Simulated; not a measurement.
# The substitutional impurity Na_Al in AlN (P6_3mc) at charge 0

Aim: the structure, spin and electronic states of Na_Al in AlN (P6_3mc) with charge 0. The model is a cell of 72 host atoms with 1 Al taken out and 1 Na put in.

Method: plane-wave PAW DFT, r2SCAN; relaxation and single points of a defect supercell.

## (1) The starting structure

The cell holds 72 atoms: 35 Al, 36 N and 1 Na. Cell: a = 9.320 Å, b = 9.320 Å, c = 9.956 Å, α = 90.0°, β = 90.0°, γ = 120.0°. It derives from AlN (space group P6_3mc). Nearest the centre at fractional (0.444, 0.556, 0.500): Na34 at 0.00 Å, N11 at 1.89 Å, N43 at 1.89 Å, N35 at 1.89 Å, N40 at 1.90 Å, Al9 at 3.07 Å, Al13 at 3.07 Å, Al41 at 3.07 Å.

Coordinates:

```xyz
72
Lattice="9.3196 0.0000 0.0000 -4.6598 8.0710 0.0000 0.0000 0.0000 9.9565" Properties=species:S:1:pos:R:3 pbc="T T T"
Al    1.5533    0.8968    2.4852
Al    0.0000    1.7936    4.9743
N     1.5533    0.8968    4.3848
N     0.0000    1.7936    1.8957
Al    1.5533    0.8968    7.4634
Al    0.0000    1.7936    9.9525
N     1.5533    0.8968    9.3631
N     0.0000    1.7936    6.8739
Al    0.0000    3.5871    2.4852
Al   -1.5533    4.4839    4.9743
N     0.0000    3.5871    4.3848
N    -1.5533    4.4839    1.8957
Al    0.0000    3.5871    7.4634
Al   -1.5533    4.4839    9.9525
N     0.0000    3.5871    9.3631
N    -1.5533    4.4839    6.8739
Al   -1.5533    6.2774    2.4852
Al   -3.1065    7.1742    4.9743
N    -1.5533    6.2774    4.3848
N    -3.1065    7.1742    1.8957
Al   -1.5533    6.2774    7.4634
Al   -3.1065    7.1742    9.9525
N    -1.5533    6.2774    9.3631
N    -3.1065    7.1742    6.8739
Al    4.6598    0.8968    2.4852
Al    3.1065    1.7936    4.9743
N     4.6598    0.8968    4.3848
N     3.1065    1.7936    1.8957
Al    4.6598    0.8968    7.4634
Al    3.1065    1.7936    9.9525
N     4.6598    0.8968    9.3631
N     3.1065    1.7936    6.8739
Al    3.1065    3.5871    2.4852
Na    1.5533    4.4839    4.9743
N     3.1065    3.5871    4.3848
N     1.5533    4.4839    1.8957
Al    3.1065    3.5871    7.4634
Al    1.5533    4.4839    9.9525
N     3.1065    3.5871    9.3631
N     1.5533    4.4839    6.8739
Al    1.5533    6.2774    2.4852
Al    0.0000    7.1742    4.9743
N     1.5533    6.2774    4.3848
N     0.0000    7.1742    1.8957
Al    1.5533    6.2774    7.4634
Al    0.0000    7.1742    9.9525
N     1.5533    6.2774    9.3631
N     0.0000    7.1742    6.8739
Al    7.7663    0.8968    2.4852
Al    6.2130    1.7936    4.9743
N     7.7663    0.8968    4.3848
N     6.2130    1.7936    1.8957
Al    7.7663    0.8968    7.4634
Al    6.2130    1.7936    9.9525
N     7.7663    0.8968    9.3631
N     6.2130    1.7936    6.8739
Al    6.2130    3.5871    2.4852
Al    4.6598    4.4839    4.9743
N     6.2130    3.5871    4.3848
N     4.6598    4.4839    1.8957
Al    6.2130    3.5871    7.4634
Al    4.6598    4.4839    9.9525
N     6.2130    3.5871    9.3631
N     4.6598    4.4839    6.8739
Al    4.6598    6.2774    2.4852
Al    3.1065    7.1742    4.9743
N     4.6598    6.2774    4.3848
N     3.1065    7.1742    1.8957
Al    4.6598    6.2774    7.4634
Al    3.1065    7.1742    9.9525
N     4.6598    6.2774    9.3631
N     3.1065    7.1742    6.8739
```

Known beforehand: the electronic dielectric constant, (4.49, 4.49, 4.72), and the static one, (8.15, 8.15, 9.65), computed on the host (DFPT, PBEsol, on the r2SCAN cell), and a cell off the functional's own equilibrium shifts the ionic part.

The cell's shortest repeat is 9.3 Å.

## (2) Relaxation, r2SCAN

Each atom starts 0.05 Å or so off its site in a random direction: a symmetric start keeps its symmetry, and would miss off-centre moves and Jahn–Teller distortions. Forces are taken at one point at (¼, ¼, ¼).

A first try with fixed occupations did not converge (60 cycles in all, 55 s). This run has a Fermi–Dirac width of 0.01 eV.

Input file q0.relax_smeared/input.yaml:

```yaml
crystal:
  lattice:
    - [9.31956554, 9.0e-08, 0.0]
    - [-4.65978284, 8.07098046, 0.0]
    - [0.0, 0.0, 9.95647772]
  atoms:
    - { symbol: Al, position: [0.22222222, 0.11111111, 0.24960167] }
    - { symbol: Al, position: [0.11111111, 0.22222222, 0.49960167] }
    - { symbol: "N", position: [0.22222222, 0.11111111, 0.44039833] }
    - { symbol: "N", position: [0.11111111, 0.22222222, 0.19039833] }
    - { symbol: Al, position: [0.22222222, 0.11111111, 0.74960167] }
    - { symbol: Al, position: [0.11111111, 0.22222222, 0.99960167] }
    - { symbol: "N", position: [0.22222222, 0.11111111, 0.94039833] }
    - { symbol: "N", position: [0.11111111, 0.22222222, 0.69039833] }
    - { symbol: Al, position: [0.22222222, 0.44444444, 0.24960167] }
    - { symbol: Al, position: [0.11111111, 0.55555556, 0.49960167] }
    - { symbol: "N", position: [0.22222222, 0.44444444, 0.44039833] }
    - { symbol: "N", position: [0.11111111, 0.55555556, 0.19039833] }
    - { symbol: Al, position: [0.22222222, 0.44444444, 0.74960167] }
    - { symbol: Al, position: [0.11111111, 0.55555556, 0.99960167] }
    - { symbol: "N", position: [0.22222222, 0.44444444, 0.94039833] }
    - { symbol: "N", position: [0.11111111, 0.55555556, 0.69039833] }
    - { symbol: Al, position: [0.22222222, 0.77777778, 0.24960167] }
    - { symbol: Al, position: [0.11111111, 0.88888889, 0.49960167] }
    - { symbol: "N", position: [0.22222222, 0.77777778, 0.44039833] }
    - { symbol: "N", position: [0.11111111, 0.88888889, 0.19039833] }
    - { symbol: Al, position: [0.22222222, 0.77777778, 0.74960167] }
    - { symbol: Al, position: [0.11111111, 0.88888889, 0.99960167] }
    - { symbol: "N", position: [0.22222222, 0.77777778, 0.94039833] }
    - { symbol: "N", position: [0.11111111, 0.88888889, 0.69039833] }
    - { symbol: Al, position: [0.55555556, 0.11111111, 0.24960167] }
    - { symbol: Al, position: [0.44444444, 0.22222222, 0.49960167] }
    - { symbol: "N", position: [0.55555556, 0.11111111, 0.44039833] }
    - { symbol: "N", position: [0.44444444, 0.22222222, 0.19039833] }
    - { symbol: Al, position: [0.55555556, 0.11111111, 0.74960167] }
    - { symbol: Al, position: [0.44444444, 0.22222222, 0.99960167] }
    - { symbol: "N", position: [0.55555556, 0.11111111, 0.94039833] }
    - { symbol: "N", position: [0.44444444, 0.22222222, 0.69039833] }
    - { symbol: Al, position: [0.55555556, 0.44444444, 0.24960167] }
    - { symbol: Na, position: [0.44444444, 0.55555556, 0.49960167] }
    - { symbol: "N", position: [0.55555556, 0.44444444, 0.44039833] }
    - { symbol: "N", position: [0.44444444, 0.55555556, 0.19039833] }
    - { symbol: Al, position: [0.55555556, 0.44444444, 0.74960167] }
    - { symbol: Al, position: [0.44444444, 0.55555556, 0.99960167] }
    - { symbol: "N", position: [0.55555556, 0.44444444, 0.94039833] }
    - { symbol: "N", position: [0.44444444, 0.55555556, 0.69039833] }
    - { symbol: Al, position: [0.55555556, 0.77777778, 0.24960167] }
    - { symbol: Al, position: [0.44444444, 0.88888889, 0.49960167] }
    - { symbol: "N", position: [0.55555556, 0.77777778, 0.44039833] }
    - { symbol: "N", position: [0.44444444, 0.88888889, 0.19039833] }
    - { symbol: Al, position: [0.55555556, 0.77777778, 0.74960167] }
    - { symbol: Al, position: [0.44444444, 0.88888889, 0.99960167] }
    - { symbol: "N", position: [0.55555556, 0.77777778, 0.94039833] }
    - { symbol: "N", position: [0.44444444, 0.88888889, 0.69039833] }
    - { symbol: Al, position: [0.88888889, 0.11111111, 0.24960167] }
    - { symbol: Al, position: [0.77777778, 0.22222222, 0.49960167] }
    - { symbol: "N", position: [0.88888889, 0.11111111, 0.44039833] }
    - { symbol: "N", position: [0.77777778, 0.22222222, 0.19039833] }
    - { symbol: Al, position: [0.88888889, 0.11111111, 0.74960167] }
    - { symbol: Al, position: [0.77777778, 0.22222222, 0.99960167] }
    - { symbol: "N", position: [0.88888889, 0.11111111, 0.94039833] }
    - { symbol: "N", position: [0.77777778, 0.22222222, 0.69039833] }
    - { symbol: Al, position: [0.88888889, 0.44444444, 0.24960167] }
    - { symbol: Al, position: [0.77777778, 0.55555556, 0.49960167] }
    - { symbol: "N", position: [0.88888889, 0.44444444, 0.44039833] }
    - { symbol: "N", position: [0.77777778, 0.55555556, 0.19039833] }
    - { symbol: Al, position: [0.88888889, 0.44444444, 0.74960167] }
    - { symbol: Al, position: [0.77777778, 0.55555556, 0.99960167] }
    - { symbol: "N", position: [0.88888889, 0.44444444, 0.94039833] }
    - { symbol: "N", position: [0.77777778, 0.55555556, 0.69039833] }
    - { symbol: Al, position: [0.88888889, 0.77777778, 0.24960167] }
    - { symbol: Al, position: [0.77777778, 0.88888889, 0.49960167] }
    - { symbol: "N", position: [0.88888889, 0.77777778, 0.44039833] }
    - { symbol: "N", position: [0.77777778, 0.88888889, 0.19039833] }
    - { symbol: Al, position: [0.88888889, 0.77777778, 0.74960167] }
    - { symbol: Al, position: [0.77777778, 0.88888889, 0.99960167] }
    - { symbol: "N", position: [0.88888889, 0.77777778, 0.94039833] }
    - { symbol: "N", position: [0.77777778, 0.88888889, 0.69039833] }
  host:
    repeats: [3, 3, 2]
    atoms:
      - { symbol: Al, position: [0.66666667, 0.33333333, 0.49920333] }
      - { symbol: Al, position: [0.33333333, 0.66666667, 0.99920333] }
      - { symbol: "N", position: [0.66666667, 0.33333333, 0.88079667] }
      - { symbol: "N", position: [0.33333333, 0.66666667, 0.38079667] }
basis:
  ecutwfc: 500
  xc_grid: 2
hamiltonian:
  xc: r2scan
  pseudopotentials: { kind: paw, paw: { folder: soft_1 } }
kpoints:
  mp_grid: { grid: [1, 1, 1], shift: [0.25, 0.25, 0.25] }
scf:
  occupations: { method: fermi_dirac, width: 0.01 }
  max_iter: 60
output:
  forces: true
  charged_corrections:
    epsilon: [4.49, 4.49, 4.72]
    static_epsilon: [8.15, 8.15, 9.65]
    defect_position: [0.444444, 0.555556, 0.499602]
relax:
  f_tol: 0.02
  max_steps: 80
  random_displacement: { amplitude: 0.05, seed: 2940 }
checkpoint:
  write: "../q0.relax_smeared.run"
  compress: false
  write_wavefunctions: true
  write_every: 100000
```

The run is started by

```sh
$ dft run input.yaml --threads 4 --pin off --max-ram 15073MiB --backend cpu --events-out ev --progress --plain --runs-dir out
```

Numbers of over 12 decimals in the logs are rounded to 6 here.

The log of the run:

```text
[... repeated set-up lines and file paths are left out, and long positions are rounded to six places ...]
Engine: dft, aarch64-unknown-linux-gnu
Pseudopotentials: kind: paw
Pseudopotential: Al, paw, valence charge 3, recommended cutoff 500 eV (meta_gga), soft_1/Al.paw
Pseudopotential: N, paw, valence charge 5, recommended cutoff 500 eV (meta_gga), soft_1/N.paw
Pseudopotential: Na, paw, valence charge 9, recommended cutoff 500 eV (meta_gga), soft_1/Na.paw
Functional definition: r2SCAN
  parameter k0 = 0.174
  parameter k1 = 0.065
  parameter a1 = 4.9479
  exchange = r2scan_x(k0 = k0, k1 = k1, a1 = a1)
  correlation = r2scan_c
Crystal: 72 atoms, lattice volume = 748.907 Å³
Basis set: ecut = 500 eV, 18913 PW (Γ), exchange–correlation on 144×144×150 points (8 copies of the dense FFT grid, shifted against one another)
Bands: 219, of which v1, the nominal top of the filled ones, is band 147 counted from 1 (146 counted from 0)
Symmetry: 1 space group operations
k-points: 1
Non-local potential: Al, projectors of the file, l = 0: 2, l = 1: 2, l = 2: 1
Non-local potential: N, projectors of the file, l = 0: 2, l = 1: 2, l = 2: 1
Non-local potential: Na, projectors of the file, l = 0: 3, l = 1: 2, l = 2: 1
PAW form: soft (Blöchl's): semilocal exchange-correlation on the pseudo side does not see the compensation charge
PAW frozen core: Al, regenerated for the run's functional (the file was generated under x = pbe(κ = 0.804, μ = 0.219515), c = pbe(β = 0.066725))
PAW frozen core: N, regenerated for the run's functional (the file was generated under x = pbe(κ = 0.804, μ = 0.219515), c = pbe(β = 0.066725))
PAW frozen core: Na, regenerated for the run's functional (the file was generated under x = pbe(κ = 0.804, μ = 0.219515), c = pbe(β = 0.066725))
PAW one-centre angular grid: Al, 302 points (default); XC on 160 Gauss nodes
PAW one-centre angular grid: N, 302 points (default); XC on 160 Gauss nodes
PAW one-centre angular grid: Na, 302 points (default); XC on 317 of its mesh's 2451 points in the sphere
Initial density: superposition of atomic densities (chi_scale 0.1, normalization cell, long waves kept (reshape's long-wave potential 0.23 eV rms))
Initial wavefunctions: pseudopotential atomic-orbital guess
Functional: x = r2scan, c = r2scan; τ floored in thin density (d = 2e-4 eV/Å³)
SCF iter   1: F=—  HF=-34400.297426 eV  |F-HF|=—  |Δ(HF+E_count)|=         —  Δρ=1.34e-1  dr2=1.78e2  dr2_τ=1.89e1  ethr=3.10e-3  ⟨swp⟩=6.0  Hψ=847  notcnv=0  defer=52
preconditioner: auto → Resta (q_TF=auto, 2.335 Å⁻¹)  ε∞=3.3  [insulator: Δε(μ)=0.068 eV  Ē_g=15.077 eV  σ=0.010 eV  W_gap=0.94  n_scr=156 (ndim 8)  ℏωp=22.9 eV  f_vac=0.000  D(μ)=12.46/eV (n_scr^D=70)  ε∞_Penn≈3.3]
SCF iter   2: F=—  HF=-34359.337994 eV  |F-HF|=—  |Δ(HF+E_count)|=    4.10e1  Δρ=5.43e-2  dr2=1.93e1  dr2_τ=4.25e0  ethr=3.10e-3  ⟨swp⟩=3.0  Hψ=422  notcnv=0  defer=62
SCF iter   3: F=—  HF=-34363.560448 eV  |F-HF|=—  |Δ(HF+E_count)|=    4.22e0  Δρ=4.19e-2  dr2=1.54e1  dr2_τ=1.21e0  ethr=3.10e-3  ⟨swp⟩=2.0  Hψ=405  notcnv=0  defer=65
SCF iter   4: F=—  HF=-34363.243636 eV  |F-HF|=—  |Δ(HF+E_count)|=   3.17e-1  Δρ=3.24e-2  dr2=1.07e1  dr2_τ=7.97e-1  ethr=3.10e-3  ⟨swp⟩=2.0  Hψ=370  notcnv=0  defer=63
SCF iter   5: F=—  HF=-34363.471205 eV  |F-HF|=—  |Δ(HF+E_count)|=   2.28e-1  Δρ=3.44e-2  dr2=1.42e1  dr2_τ=7.89e-1  ethr=3.10e-3  ⟨swp⟩=3.0  Hψ=217  notcnv=0  defer=63
SCF iter   6: F=—  HF=-34362.146714 eV  |F-HF|=—  |Δ(HF+E_count)|=    1.32e0  Δρ=1.32e-2  dr2=2.14e0  dr2_τ=1.34e-1  ethr=3.10e-3  ⟨swp⟩=2.0  Hψ=253  notcnv=0  defer=63
SCF iter   7: F=—  HF=-34362.414694 eV  |F-HF|=—  |Δ(HF+E_count)|=   2.68e-1  Δρ=2.11e-2  dr2=5.85e0  dr2_τ=2.69e-1  ethr=7.27e-4  ⟨swp⟩=3.0  Hψ=168  notcnv=0  defer=63  recentre
SCF iter   8: F=—  HF=-34362.331748 eV  |F-HF|=—  |Δ(HF+E_count)|=   8.29e-2  Δρ=1.86e-2  dr2=4.31e0  dr2_τ=1.62e-1  ethr=7.27e-4  ⟨swp⟩=2.0  Hψ=162  notcnv=0  defer=63
SCF iter   9: F=—  HF=-34362.176534 eV  |F-HF|=—  |Δ(HF+E_count)|=   1.55e-1  Δρ=1.18e-2  dr2=1.77e0  dr2_τ=5.53e-2  ethr=7.27e-4  ⟨swp⟩=2.0  Hψ=157  notcnv=0  defer=63
SCF iter  10: F=—  HF=-34362.163087 eV  |F-HF|=—  |Δ(HF+E_count)|=   1.34e-2  Δρ=1.65e-2  dr2=3.64e0  dr2_τ=1.49e-1  ethr=6.03e-4  ⟨swp⟩=1.0  Hψ=252  notcnv=0  defer=63
SCF iter  11: F=—  HF=-34362.135581 eV  |F-HF|=—  |Δ(HF+E_count)|=   2.75e-2  Δρ=9.36e-3  dr2=1.13e0  dr2_τ=3.54e-2  ethr=6.03e-4  ⟨swp⟩=1.0  Hψ=156  notcnv=0  defer=63
SCF iter  12: F=—  HF=-34362.117284 eV  |F-HF|=—  |Δ(HF+E_count)|=   1.83e-2  Δρ=5.66e-3  dr2=4.14e-1  dr2_τ=1.65e-2  ethr=3.85e-4  ⟨swp⟩=1.0  Hψ=156  notcnv=0  defer=63
SCF iter  13: F=—  HF=-34362.113272 eV  |F-HF|=—  |Δ(HF+E_count)|=   4.01e-3  Δρ=2.01e-3  dr2=4.77e-2  dr2_τ=2.28e-3  ethr=1.41e-4  ⟨swp⟩=1.0  Hψ=156  notcnv=0  defer=63
SCF iter  14: F=—  HF=-34362.112464 eV  |F-HF|=—  |Δ(HF+E_count)|=   8.08e-4  Δρ=1.07e-3  dr2=1.40e-2  dr2_τ=6.50e-4  ethr=1.62e-5  ⟨swp⟩=1.0  Hψ=156  notcnv=0  defer=63
SCF iter  15: F=—  HF=-34362.112251 eV  |F-HF|=—  |Δ(HF+E_count)|=   2.13e-4  Δρ=4.45e-4  dr2=2.55e-3  dr2_τ=6.85e-5  ethr=4.78e-6  ⟨swp⟩=1.0  Hψ=156  notcnv=0  defer=63
SCF iter  16: F=—  HF=-34362.111694 eV  |F-HF|=—  |Δ(HF+E_count)|=   5.57e-4  Δρ=1.13e-4  dr2=1.52e-4  dr2_τ=1.61e-6  ethr=8.67e-7  ⟨swp⟩=1.0  Hψ=219  notcnv=0  defer=63
[...]
SCF 1 converged in 18 iterations: F = -34362.111686 eV  dr2 = 4.64e-6
  greatest PAW one-centre occupation: 1.002 electrons in one spin orbital (limit 2), on the Na atom at site 33 (counted from 0), in its partial waves of l = 0
relax step   1: F+E_penalty+E_count = -34362.11168552 eV  Δ(F+E_penalty+E_count) = +0.000e0 eV  max|allowed force component| = 5.462e0 eV/Å  Δτ_max = 0.0000 Å  (18 SCF iters, dr2 threshold 1.00e-5 eV, accepted)
[...]
relax step   2: F+E_penalty+E_count = -34365.06717876 eV  Δ(F+E_penalty+E_count) = -2.955e0 eV  max|allowed force component| = 2.989e0 eV/Å  Δτ_max = 0.1255 Å  (14 SCF iters, dr2 threshold 1.00e-4 eV, accepted)
relax step   3: F+E_penalty+E_count = -34366.56380353 eV  Δ(F+E_penalty+E_count) = -1.497e0 eV  max|allowed force component| = 4.853e-1 eV/Å  Δτ_max = 0.1575 Å  (18 SCF iters, dr2 threshold 1.00e-4 eV, accepted)
relax step   4: F+E_penalty+E_count = -34366.60522470 eV  Δ(F+E_penalty+E_count) = -4.142e-2 eV  max|allowed force component| = 1.386e-1 eV/Å  Δτ_max = 0.0601 Å  (17 SCF iters, dr2 threshold 1.47e-5 eV, accepted)
relax step   5: F+E_penalty+E_count = -34366.60581065 eV  Δ(F+E_penalty+E_count) = -5.860e-4 eV  max|allowed force component| = 1.267e-1 eV/Å  Δτ_max = 0.0165 Å  (12 SCF iters, dr2 threshold 1.20e-6 eV, accepted)
relax step   6: F+E_penalty+E_count = -34366.60923714 eV  Δ(F+E_penalty+E_count) = -3.426e-3 eV  max|allowed force component| = 6.959e-3 eV/Å  Δτ_max = 0.0078 Å  (13 SCF iters, dr2 threshold 1.31e-6 eV, accepted)
[...]
relax step   7: F+E_penalty+E_count = -34366.60923719 eV  Δ(F+E_penalty+E_count) = -5.456e-8 eV  max|allowed force component| = 6.940e-3 eV/Å  Δτ_max = 0.0000 Å  (5 SCF iters, accepted)
NSCF: frozen V_eff on 1 k-points
the band table was solved once a step of the walk had ended and its energy, with any forces and stress, was formed, with the checks that follow a solve (1055 applications of the Hamiltonian). They found nothing against the state; [...]
iter 1 solved again at ethr=2.57e-11 eV; its pass at ethr=3.10e-3 eV (dr2=7.56e-8 eV) is discarded
SCF iter   1: F=—  HF=-34366.609237 eV  |F-HF|=—  |Δ(HF+E_count)|=         —  Δρ=2.25e-6  dr2=7.68e-8  dr2_τ=5.17e-9  ethr=2.57e-11  ⟨swp⟩=1.0  Hψ=608  notcnv=0
SCF iter   2: F=—  HF=-34366.609237 eV  |F-HF|=—  |Δ(HF+E_count)|=   4.83e-8  Δρ=1.56e-5  dr2=3.25e-6  dr2_τ=1.28e-7  ethr=2.57e-11  ⟨swp⟩=3.0  Hψ=483  notcnv=0  recentre
SCF iter   3: F=-34366.609237 eV  HF=-34366.609237 eV  |F-HF|=3.11e-8  |Δ(HF+E_count)|=   4.93e-8  Δρ=1.25e-6  dr2=3.45e-8  dr2_τ=9.23e-10  ethr=2.57e-11  ⟨swp⟩=2.0  Hψ=490  notcnv=0
SCF 8 converged in 3 iterations: F = -34366.609237 eV  dr2 = 3.45e-8
NSCF: frozen V_eff on 1 k-points
the band table was solved once a step of the walk had ended and its energy, with any forces and stress, was formed, with the checks that follow a solve (780 applications of the Hamiltonian). They found nothing against the state; [...]
SCF converged after 3 iterations
Free energy (F): -34366.609237 eV
Harris-Foulkes:  -34366.609237 eV  (|F-HF|=3.11e-8)
Internal energy: -34366.582980 eV  (E = F + TS)
E sigma→0 (E₀):  -34366.596108 eV
Entropy (-TS):   -0.026258 eV (-0.365 meV/atom)
Fermi energy:    7.149155 eV
--- Per-component energies (eV) ---
  E_band       = 211.197141
  E_kinetic    = 5772.762446
  E_local      = -9052.356600  (includes V_loc(G=0)·N_el)
  E_nonlocal   = 1847.129302
  E_hartree    = 3336.921190
  E_xc         = -3466.232815
  E_vxc        = -4264.650981  (∫ρ·V_xc dr)
  E_paw        = -21603.364157  (= ΣΔE_a)
  E_vpaw       = -995.339661  (= ΣTr[D̂ρ^β])
  E_aug_tail   = 0.000275  (compensation charges beyond the density's cutoff)
  E_vtau       = 229.810955  (kinetic-family band-sum trace: ∫τ·v_τ [+ j·A + Jᵃ·Aᵃ] dr)
  E_ewald      = -11198.248236
  E_core_change = -3.194384  (= ΣΔE_core)
  E_smearing   = -0.026258  (= −TS)
  E_closure    = 0.000000  (closes the sum)
  Σ components = -34366.609237   (vs F -34366.609237, Δ=0.00e0)
--- Forces (eV/Å), atoms counted from 1 ---
  atom   1  Al     0.00163085    -0.00126150     0.00053310
  atom   2  Al     0.00173407    -0.00241380     0.00298412
  [... 6 atoms left out ...]
  atom   9  Al    -0.00055345    -0.00155814    -0.00475066
  [... 1 atom left out ...]
  atom  11  N     -0.00704674    -0.00238269     0.00384053
  [... 1 atom left out ...]
  atom  13  Al    -0.00199960    -0.00044841    -0.00059508
  [... 20 atoms left out ...]
  atom  34  Na    -0.00240847    -0.00094515    -0.00675629
  atom  35  N      0.00317461    -0.00159409     0.00622629
  [... 1 atom left out ...]
  atom  37  Al    -0.00248526     0.00077077    -0.00255370
  [... 2 atoms left out ...]
  atom  40  N      0.00406986     0.00048825    -0.00027566
  atom  41  Al     0.00083456     0.00262177    -0.00212374
  [... 1 atom left out ...]
  atom  43  N      0.00202319     0.00382469     0.00266456
  [... 1 atom left out ...]
  atom  45  Al     0.00008770    -0.00173038    -0.00176649
  [... 27 atoms left out ...]
  max |Σ_I F_I| component: 2.49e-2 eV/Å
--- Band table (eV) ---
  k-point 0: bands = ["-44.3171", "-14.8357", "-14.8250", "-14.8128", [... 211 left out ...] "17.8089", "17.9382", "17.9779", "18.0626"]
--- Relaxed structure (7 steps of the walk, 7 accepted, 0 SCFs on fresh bases) ---
  F+E_penalty+E_count = -34366.60923719 eV   max|allowed force component| = 6.940e-3 eV/Å
  atoms:
    - { symbol: Al, position: [0.222601, 0.110579, 0.249406] }
    - { symbol: Al, position: [0.109107, 0.218935, 0.501092] }
    [... 6 atoms left out ...]
    - { symbol: Al, position: [0.219042, 0.441775, 0.246858] }
    [... 1 atom left out ...]
    - { symbol: N, position: [0.188779, 0.426860, 0.431765] }
    [... 1 atom left out ...]
    - { symbol: Al, position: [0.220253, 0.443022, 0.752928] }
    [... 20 atoms left out ...]
    - { symbol: Na, position: [0.445209, 0.554793, 0.495362] }
    - { symbol: N, position: [0.573134, 0.426776, 0.430923] }
    [... 1 atom left out ...]
    - { symbol: Al, position: [0.556709, 0.443155, 0.753094] }
    [... 2 atoms left out ...]
    - { symbol: N, position: [0.444644, 0.555459, 0.717477] }
    - { symbol: Al, position: [0.558076, 0.780836, 0.246866] }
    [... 1 atom left out ...]
    - { symbol: N, position: [0.573173, 0.811320, 0.431907] }
    [... 1 atom left out ...]
    - { symbol: Al, position: [0.557004, 0.779777, 0.752961] }
    [... 27 atoms left out ...]
```

The job ended after 2.5 min (4 threads of Arm Neoverse V1, shared host; peak memory 1.6 GiB).

(Part 1 of 2 ends here.)

[Logs are printed without paths, hosts, clocks, repeated set-up lines and the standing remarks that a program may print on its own settings, such as how far it seeks lower states.]

[Hosts, paths, dates, database ids (printed as entryN), source tags and the programs' standing remarks are cut or masked in the printed files.]

[A defect's name tells the site on which it was built; relaxed atoms can leave that site.]

[For some hosts the program warned that the k-mesh of the response run may be too coarse for force constants and the static dielectric constant; such warnings are not shown here.]
